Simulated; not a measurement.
**What do other settings change for Pmn2_1 (COD entry) Cu3AsS4, displaced supercell (64 atoms)?**

The cell holds 64 atoms: 24 Cu, 8 As and 32 S. Cell: a = 7.430 Å, b = 12.920 Å, c = 12.360 Å, α = 90.0°, β = 90.0°, γ = 90.0°. It derives from Cu3AsS4 (Pmn2_1, COD entry), repeated 1×2×2. Pmn2_1 (COD entry) Cu3AsS4 (cell 7.43, 6.46, 6.18, 90, 90, 90), 1 x 2 x 2 conventional cells; every coordinate displaced by a Gaussian of 0.05 Å.

Geometry: as built.

Reference run: Kohn-Sham DFT, PBE, PAW (set soft_2), plane waves, cutoff 420 eV, k-mesh 2×1×1, gaussian smearing of 0.05 eV.

```
r.m.s. force component                           : 0.7521 eV/Å
pressure                                         : 2.281 GPa
gap (highest filled to lowest empty level) : 0.1392 eV
SCF cycles                                       : 10
time                                             : 24 s on 4 threads of Intel Xeon 6975P-C (Granite Rapids), shared host
```

Variants, in no order:
A. functional PBEsol
B. cutoff 500 eV
C. accuracy = "medium", hamiltonian.hubbard.double_counting = "fll", hamiltonian.hubbard.sites = [{"species": "Cu", "l": "d", "u_eff": 1.0}] and scf.occupations.width = 0.01
D. own harder PAW set (700 eV)

The database entry behind the starting cell is an old determination (1934), so it need not match the best structure at ambient conditions.

**Question.** Rank the variants by how far their forces lie from the reference's, least first.

B, D, A, C.

```csv
variant,"Δ force, r.m.s. (meV/Å)",share of r.m.s. force (%)
B. cutoff 500 eV,0.415,0.0552
D. own harder PAW set (700 eV),1.70,0.226
A. functional PBEsol,35.0,4.65
"C. accuracy = "medium", hamiltonian.hubbard.double_counting = "fll", hamiltonian.hubbard.sites = [{"species": "Cu", "l": "d", "u_eff": 1.0}] and scf.occupations.width = 0.01",59.7,7.94
```

The main run has no spin polarisation, so moments on Cu can't form in it, and no Hubbard term.

[Logs are printed without paths, hosts, clocks, repeated set-up lines and the standing remarks that a program may print on its own settings, such as how far it seeks lower states.]

[Hosts, paths, dates, database ids (printed as entryN), source tags and the programs' standing remarks are cut or masked in the printed files.]
